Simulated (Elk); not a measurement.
## Optical spectrum of ZrC, level by level

How far do the settings move the optical read-outs of ZrC? The cell comes from an older database entry, whose edges can differ from later determinations, mostly by under a per cent.

Method: DFT, LDA, all-electron APW+lo, Dirac cores, scalar-relativistic bands, independent-particle optical response without local fields, in Elk 11.2.3 (patched build).

Most raw output is cut from this account.

The database entry behind the starting cell differs from later determinations by our own check (an axis about 0.7 % long against later determinations), so it need not match the best structure at ambient conditions.

## (1) The starting structure

Symmetry: Fm-3m, No. 225, cubic system. Conventional cell: a = 4.730 Å, b = 4.730 Å, c = 4.730 Å, α = 90.00°, β = 90.00°, γ = 90.00°. Zr has 6 C at 2.37 Å nearest. Nearest to C lie 6 Zr at 2.37 Å. Farther neighbours are not listed.

## (2) Ground state

The self-consistent density comes first; it also tells whether there is a gap, which decides the occupations and the need for a Drude term.

This step: DFT, LDA, all-electron APW+lo, Dirac cores, scalar-relativistic bands, ground state (Elk 11.2.3 (patched build)).

Contents of elk.in:

```
tasks
  0
  120

xctype
  3

nempty
  12

lorbcnd
  .true.

rgkmax
  7.0

swidth
  0.0018375

maxscl
  100

epsengy
  1e-05

sppath
  './'

avec
  0.000000000000 4.469202284740 4.469202284740
  4.469202284740 0.000000000000 4.469202284740
  4.469202284740 4.469202284740 0.000000000000

atoms
  2
  'Zr.in'
  1
  0.500000000000 0.500000000000 0.500000000000   0.000 0.000 0.000
  'C.in'
  1
  0.000000000000 0.000000000000 0.000000000000   0.000 0.000 0.000

ngridk
  11 11 11
```

The run is started by

```sh
OMP_NUM_THREADS=4 elk
```

It took 6 s on 4 threads of Arm Neoverse V1, shared host; peak memory 0.07 GiB; 18 s of CPU time.

Numbers from this step:

- total energy: -3633 Ha
- Fermi energy: 9.678 eV
- DOS at the Fermi level: 0.4141 states/eV/cell

There are states at the Fermi level within the smearing, so the occupations stay smeared and the carriers get a Drude term.

## (3) Independent particles

The spectrum is a sum over vertical transitions between filled and empty bands at the fixed density, so many empty bands are needed.

This step: DFT, LDA, all-electron APW+lo, Dirac cores, scalar-relativistic bands, independent-particle optical response without local fields (Elk 11.2.3 (patched build)).

Edit elk.in of step 2 so:

```diff
@@ -1,4 +1,9 @@
 tasks
-  0
-  120
+  121
+
+optcomp
+  1 1
+
+intraband
+  .true.
 
@@ -17,9 +22,7 @@
 swidth
-  0.0018375
+  0.0055124
 
-maxscl
-  100
-
-epsengy
-  1e-05
+wplot
+  400 100 0
+  0.0 0.58799
```

The run is started by

```sh
OMP_NUM_THREADS=4 elk
```

Elapsed: 1.3 s, on 4 threads; peak memory 0.03 GiB.

This step gave:

- Drude plasma energy, first axis: 3.254 eV

Sum at mesh points, not converged in k. The Im ε, E ∥ x by photon energy; read off at these points:

```csv
photon energy (eV),"Im ε, E ∥ x"
0.5,74.1
1.0,24.7
1.5,17.6
2.0,16.6
2.5,10.1
3.0,13.6
3.5,11.3
4.0,11.0
4.5,9.82
5.0,8.80
5.5,8.29
6.0,9.24
6.5,7.67
7.0,6.76
7.5,8.49
8.0,5.11
8.5,5.20
9.0,5.04
9.5,4.44
10.0,5.02
10.5,3.90
11.0,2.93
11.5,2.08
12.0,1.51
12.5,1.63
13.0,1.86
13.5,1.56
14.0,1.14
14.5,1.17
15.0,1.01
15.5,1.26
```

The Im ε, E ∥ x has a distinct peak at 0.520 eV. 

## (4) Ground state with PBE

The potential changes, so the ground state is converged anew from the last density.

This step: DFT, PBE, all-electron APW+lo, Dirac cores, scalar-relativistic bands, ground state (Elk 11.2.3 (patched build)).

Edit elk.in of step 3 so:

```diff
@@ -1,12 +1,7 @@
 tasks
-  121
-
-optcomp
-  1 1
-
-intraband
-  .true.
+  1
+  120
 
 xctype
-  3
+  20
 
@@ -22,7 +17,9 @@
 swidth
-  0.0055124
+  0.0018375
 
-wplot
-  400 100 0
-  0.0 0.58799
+maxscl
+  100
+
+epsengy
+  1e-05
```

The run is started by

```sh
OMP_NUM_THREADS=4 elk
```

Wall time 8.4 s (4 threads); peak memory 0.08 GiB; 24 s of CPU time.

This step gave:

```
total energy           : -3637 Ha
Fermi energy           : 9.927 eV
DOS at the Fermi level : 0.4087 states/eV/cell
```

## (5) Functional PBE

The cell stays as it is, so only the potential changes with the functional.

This step: DFT, PBE, all-electron APW+lo, Dirac cores, scalar-relativistic bands, independent-particle optical response without local fields (Elk 11.2.3 (patched build)).

Edit elk.in of step 4 so:

```diff
@@ -1,4 +1,9 @@
 tasks
-  1
-  120
+  121
+
+optcomp
+  1 1
+
+intraband
+  .true.
 
@@ -17,9 +22,7 @@
 swidth
-  0.0018375
+  0.0055124
 
-maxscl
-  100
-
-epsengy
-  1e-05
+wplot
+  400 100 0
+  0.0 0.58799
```

The run is started by

```sh
OMP_NUM_THREADS=4 elk
```

Wall time 1.4 s (4 threads); peak memory 0.03 GiB.

The runs together. Im ε against photon energy; read off at these points:

```csv
photon energy (eV),base run,functional PBE
0.5,74.1,73.3
1.0,24.7,23.9
1.5,17.6,18.3
2.0,16.6,16.3
2.5,10.1,10.1
3.0,13.6,13.7
3.5,11.3,11.3
4.0,11.0,10.8
4.5,9.82,10.0
5.0,8.80,9.01
5.5,8.29,8.55
6.0,9.24,9.02
6.5,7.67,7.88
7.0,6.76,6.70
7.5,8.49,7.80
8.0,5.11,5.22
8.5,5.20,5.27
9.0,5.04,5.07
9.5,4.44,4.57
10.0,5.02,5.02
10.5,3.90,3.80
11.0,2.93,2.84
11.5,2.08,2.07
12.0,1.51,1.44
12.5,1.63,1.50
13.0,1.86,1.66
13.5,1.56,1.67
14.0,1.14,1.35
14.5,1.17,1.23
15.0,1.01,0.933
15.5,1.26,1.30
```

The Drude plasma energy along the first axis stays at 3.25 eV, at 1.4 times the base run's time with the bands' step included (this step alone took 1.4 s, against 1.3 s).

## (6) Ground state with TB-mBJ

This step: DFT, mBJ, all-electron APW+lo, Dirac cores, scalar-relativistic bands, ground state (Elk 11.2.3 (patched build)).

Edit elk.in of step 5 so:

```diff
@@ -1,12 +1,10 @@
 tasks
-  121
-
-optcomp
-  1 1
-
-intraband
-  .true.
+  1
+  120
 
 xctype
-  20
+  100 208 12
+
+metagga
+  .true.
 
@@ -22,7 +20,9 @@
 swidth
-  0.0055124
+  0.0018375
 
-wplot
-  400 100 0
-  0.0 0.58799
+maxscl
+  100
+
+epsengy
+  1e-05
```

The run is started by

```sh
OMP_NUM_THREADS=4 elk
```

It took 25 s on 4 threads; peak memory 0.15 GiB; 74 s of CPU time.

Read-outs, printed or worked out from the files:

| Item | Value |
| --- | --- |
| Fermi energy | 9.897 eV |
| DOS at the Fermi level | 0.2097 states/eV/cell |

## (7) Functional TB-mBJ

The TB-mBJ potential is a meta-GGA potential fitted to gaps; it has no energy functional, so it serves for bands and spectra only.

This step: DFT, mBJ, all-electron APW+lo, Dirac cores, scalar-relativistic bands, independent-particle optical response without local fields (Elk 11.2.3 (patched build)).

Edit elk.in of step 6 so:

```diff
@@ -1,4 +1,9 @@
 tasks
-  1
-  120
+  121
+
+optcomp
+  1 1
+
+intraband
+  .true.
 
@@ -20,9 +25,7 @@
 swidth
-  0.0018375
+  0.0055124
 
-maxscl
-  100
-
-epsengy
-  1e-05
+wplot
+  400 100 0
+  0.0 0.58799
```

The run is started by

```sh
OMP_NUM_THREADS=4 elk
```

It took 1.5 s on 4 threads; peak memory 0.04 GiB.

This step gave:

| Item | Value |
| --- | --- |
| Drude plasma energy, first axis | 3.154 eV |

TB-mBJ gaps from this build of Elk lie 0.1 to 0.25 eV off published all-electron values in test cases.

The Im ε has structure finer than the step of the table below, so its rows give means over 0.5 eV, whole bins alone (the curve runs from 0.32 to 16.0 eV). Peaks (eV: height): functional TB-mBJ 0.64: 64.5.

The runs together. Table of Im ε by photon energy; means over each step:

```csv
photon energy (eV),base run,functional TB-mBJ
1.0,28.5,30.2
1.5,18.3,18.2
2.0,16.3,15.0
2.5,10.8,10.0
3.0,12.7,12.3
3.5,10.7,10.4
4.0,10.8,10.9
4.5,10.1,9.70
5.0,8.99,8.92
5.5,8.60,8.22
6.0,9.50,9.02
6.5,8.02,9.06
7.0,6.86,7.05
7.5,8.05,8.16
8.0,5.65,6.67
8.5,5.04,4.97
9.0,4.91,5.37
9.5,4.63,4.57
10.0,5.11,3.89
10.5,3.90,3.26
11.0,2.74,2.47
11.5,2.03,1.94
12.0,1.54,1.51
12.5,1.66,1.53
13.0,1.83,1.60
13.5,1.62,1.73
14.0,1.18,1.49
14.5,1.13,1.39
15.0,1.04,1.07
15.5,1.36,1.14
```

The Drude plasma energy along the first axis goes from 3.25 to 3.15 eV, at 3.6 times the base run's time with the bands' step included (this step alone took 1.5 s, against 1.3 s).

## (8) Ground state with TB-mBJ and spin-orbit coupling

This step: DFT, mBJ, all-electron APW+lo, Dirac cores, scalar-relativistic bands with second-variational spin-orbit coupling, ground state (Elk 11.2.3 (patched build)).

Edit elk.in of step 7 so:

```diff
@@ -1,9 +1,4 @@
 tasks
-  121
-
-optcomp
-  1 1
-
-intraband
-  .true.
+  1
+  120
 
@@ -24,8 +19,16 @@
 
+spinorb
+  .true.
+
+cmagz
+  .true.
+
 swidth
-  0.0055124
+  0.0018375
 
-wplot
-  400 100 0
-  0.0 0.58799
+maxscl
+  100
+
+epsengy
+  1e-05
```

The run is started by

```sh
OMP_NUM_THREADS=4 elk
```

Elapsed: 33 s, on 4 threads; peak memory 0.35 GiB.

Numbers from this step:

| Item | Value |
| --- | --- |
| Fermi energy | 9.903 eV |
| DOS at the Fermi level | 0.2102 states/eV/cell |
| total moment | -3.35e-24 μB |

## (9) Spin-orbit coupling, TB-mBJ

Does spin-orbit coupling matter here? It needs spinor wave functions, so it costs several times more.

This step: DFT, mBJ, all-electron APW+lo, Dirac cores, scalar-relativistic bands with second-variational spin-orbit coupling, independent-particle optical response without local fields (Elk 11.2.3 (patched build)).

Edit elk.in of step 8 so:

```diff
@@ -1,4 +1,9 @@
 tasks
-  1
-  120
+  121
+
+optcomp
+  1 1
+
+intraband
+  .true.
 
@@ -26,9 +31,7 @@
 swidth
-  0.0018375
+  0.0055124
 
-maxscl
-  100
-
-epsengy
-  1e-05
+wplot
+  400 100 0
+  0.0 0.58799
```

The run is started by

```sh
OMP_NUM_THREADS=4 elk
```

Run time: 5 s. Hardware: 4 threads; peak memory 0.04 GiB; 20 s of CPU time.

Numbers from this step:

```
Drude plasma energy, first axis : 3.104 eV
```

TB-mBJ gaps from this build of Elk lie 0.1 to 0.25 eV off published all-electron values in test cases.

The Im ε has structure finer than the step of the table below, so its rows give means over 0.5 eV, whole bins alone (the curve runs from 0.32 to 16.0 eV). Peaks (eV: height): functional TB-mBJ 0.64: 64.5; spin-orbit coupling, TB-mBJ 0.64: 64.7.

The runs together. Table of Im ε by photon energy; means over each step:

```csv
photon energy (eV),functional TB-mBJ,"spin-orbit coupling, TB-mBJ"
1.0,30.2,30.6
1.5,18.2,18.4
2.0,15.0,15.1
2.5,10.0,10.1
3.0,12.3,12.3
3.5,10.4,10.4
4.0,10.9,10.9
4.5,9.70,9.69
5.0,8.92,8.91
5.5,8.22,8.23
6.0,9.02,9.03
6.5,9.06,9.03
7.0,7.05,7.08
7.5,8.16,8.13
8.0,6.67,6.69
8.5,4.97,5.01
9.0,5.37,5.37
9.5,4.57,4.55
10.0,3.89,3.88
10.5,3.26,3.25
11.0,2.47,2.47
11.5,1.94,1.94
12.0,1.51,1.51
12.5,1.53,1.53
13.0,1.60,1.60
13.5,1.73,1.73
14.0,1.49,1.49
14.5,1.39,1.39
15.0,1.07,1.07
15.5,1.14,1.14
```

Against “functional TB-mBJ”: The Drude plasma energy along the first axis goes from 3.15 to 3.10 eV, at 1.5 times that run's time with the bands' step included (this step alone took 5 s, against 1.5 s).

## (10) Cost and result

Times include the step that made the bands; memory is that of the last step alone.

Times are for 4 threads of Arm Neoverse V1, shared host. Results by setting:

```csv
no.,run,"Drude plasma energy, first axis (eV)",time,memory (GiB)
1,independent particles,3.254,7.3 s,0.03
2,functional PBE,3.254,9.9 s,0.03
3,functional TB-mBJ,3.154,26 s,0.04
4,"spin-orbit coupling, TB-mBJ",3.104,38 s,0.04
```

## (11) Summary of results

```json
{"Drude plasma energy, first axis": "3.25 eV"}
```

What this shows: The Drude plasma energy along the first axis moves most in “functional TB-mBJ” (-3 %) and “spin-orbit coupling, TB-mBJ, against functional TB-mBJ” (-2 %). It changes by under 1 % in “functional PBE”. Along x the bare Drude plasma energy is 3.3 eV; Re ε first rises through zero at 0.39 eV, far lower, because interband transitions screen the carriers. Im ε is 69 there, so the loss peak at that energy is weak. Across the runs of step 10 the Drude plasma energy, first axis runs from 3.10 eV (spin-orbit coupling, TB-mBJ) to 3.25 eV (functional PBE), while the wall time spans a factor of 5.2. The carriers' damping of 0.15 eV is typed, not computed; at 0.8 eV the carriers give 7 % of Im ε along the first axis; the rest comes from the sum over bands, which at low energy also holds close bands and the noise of the mesh. In the base run the sum runs over mesh points 0.21 Å⁻¹ apart with no interpolation, so peaks are partly noise of the mesh, and the Drude plasma energy, a sum over the Fermi surface, isn't converged.

[Machine, clock and banner lines and Python warnings are left out of the logs.]

[Logs are printed without paths, hosts, clocks, repeated set-up lines and the standing remarks that a program may print on its own settings, such as how far it seeks lower states.]

[Hosts, paths, dates, database ids (printed as entryN), source tags and the programs' standing remarks are cut or masked in the printed files.]
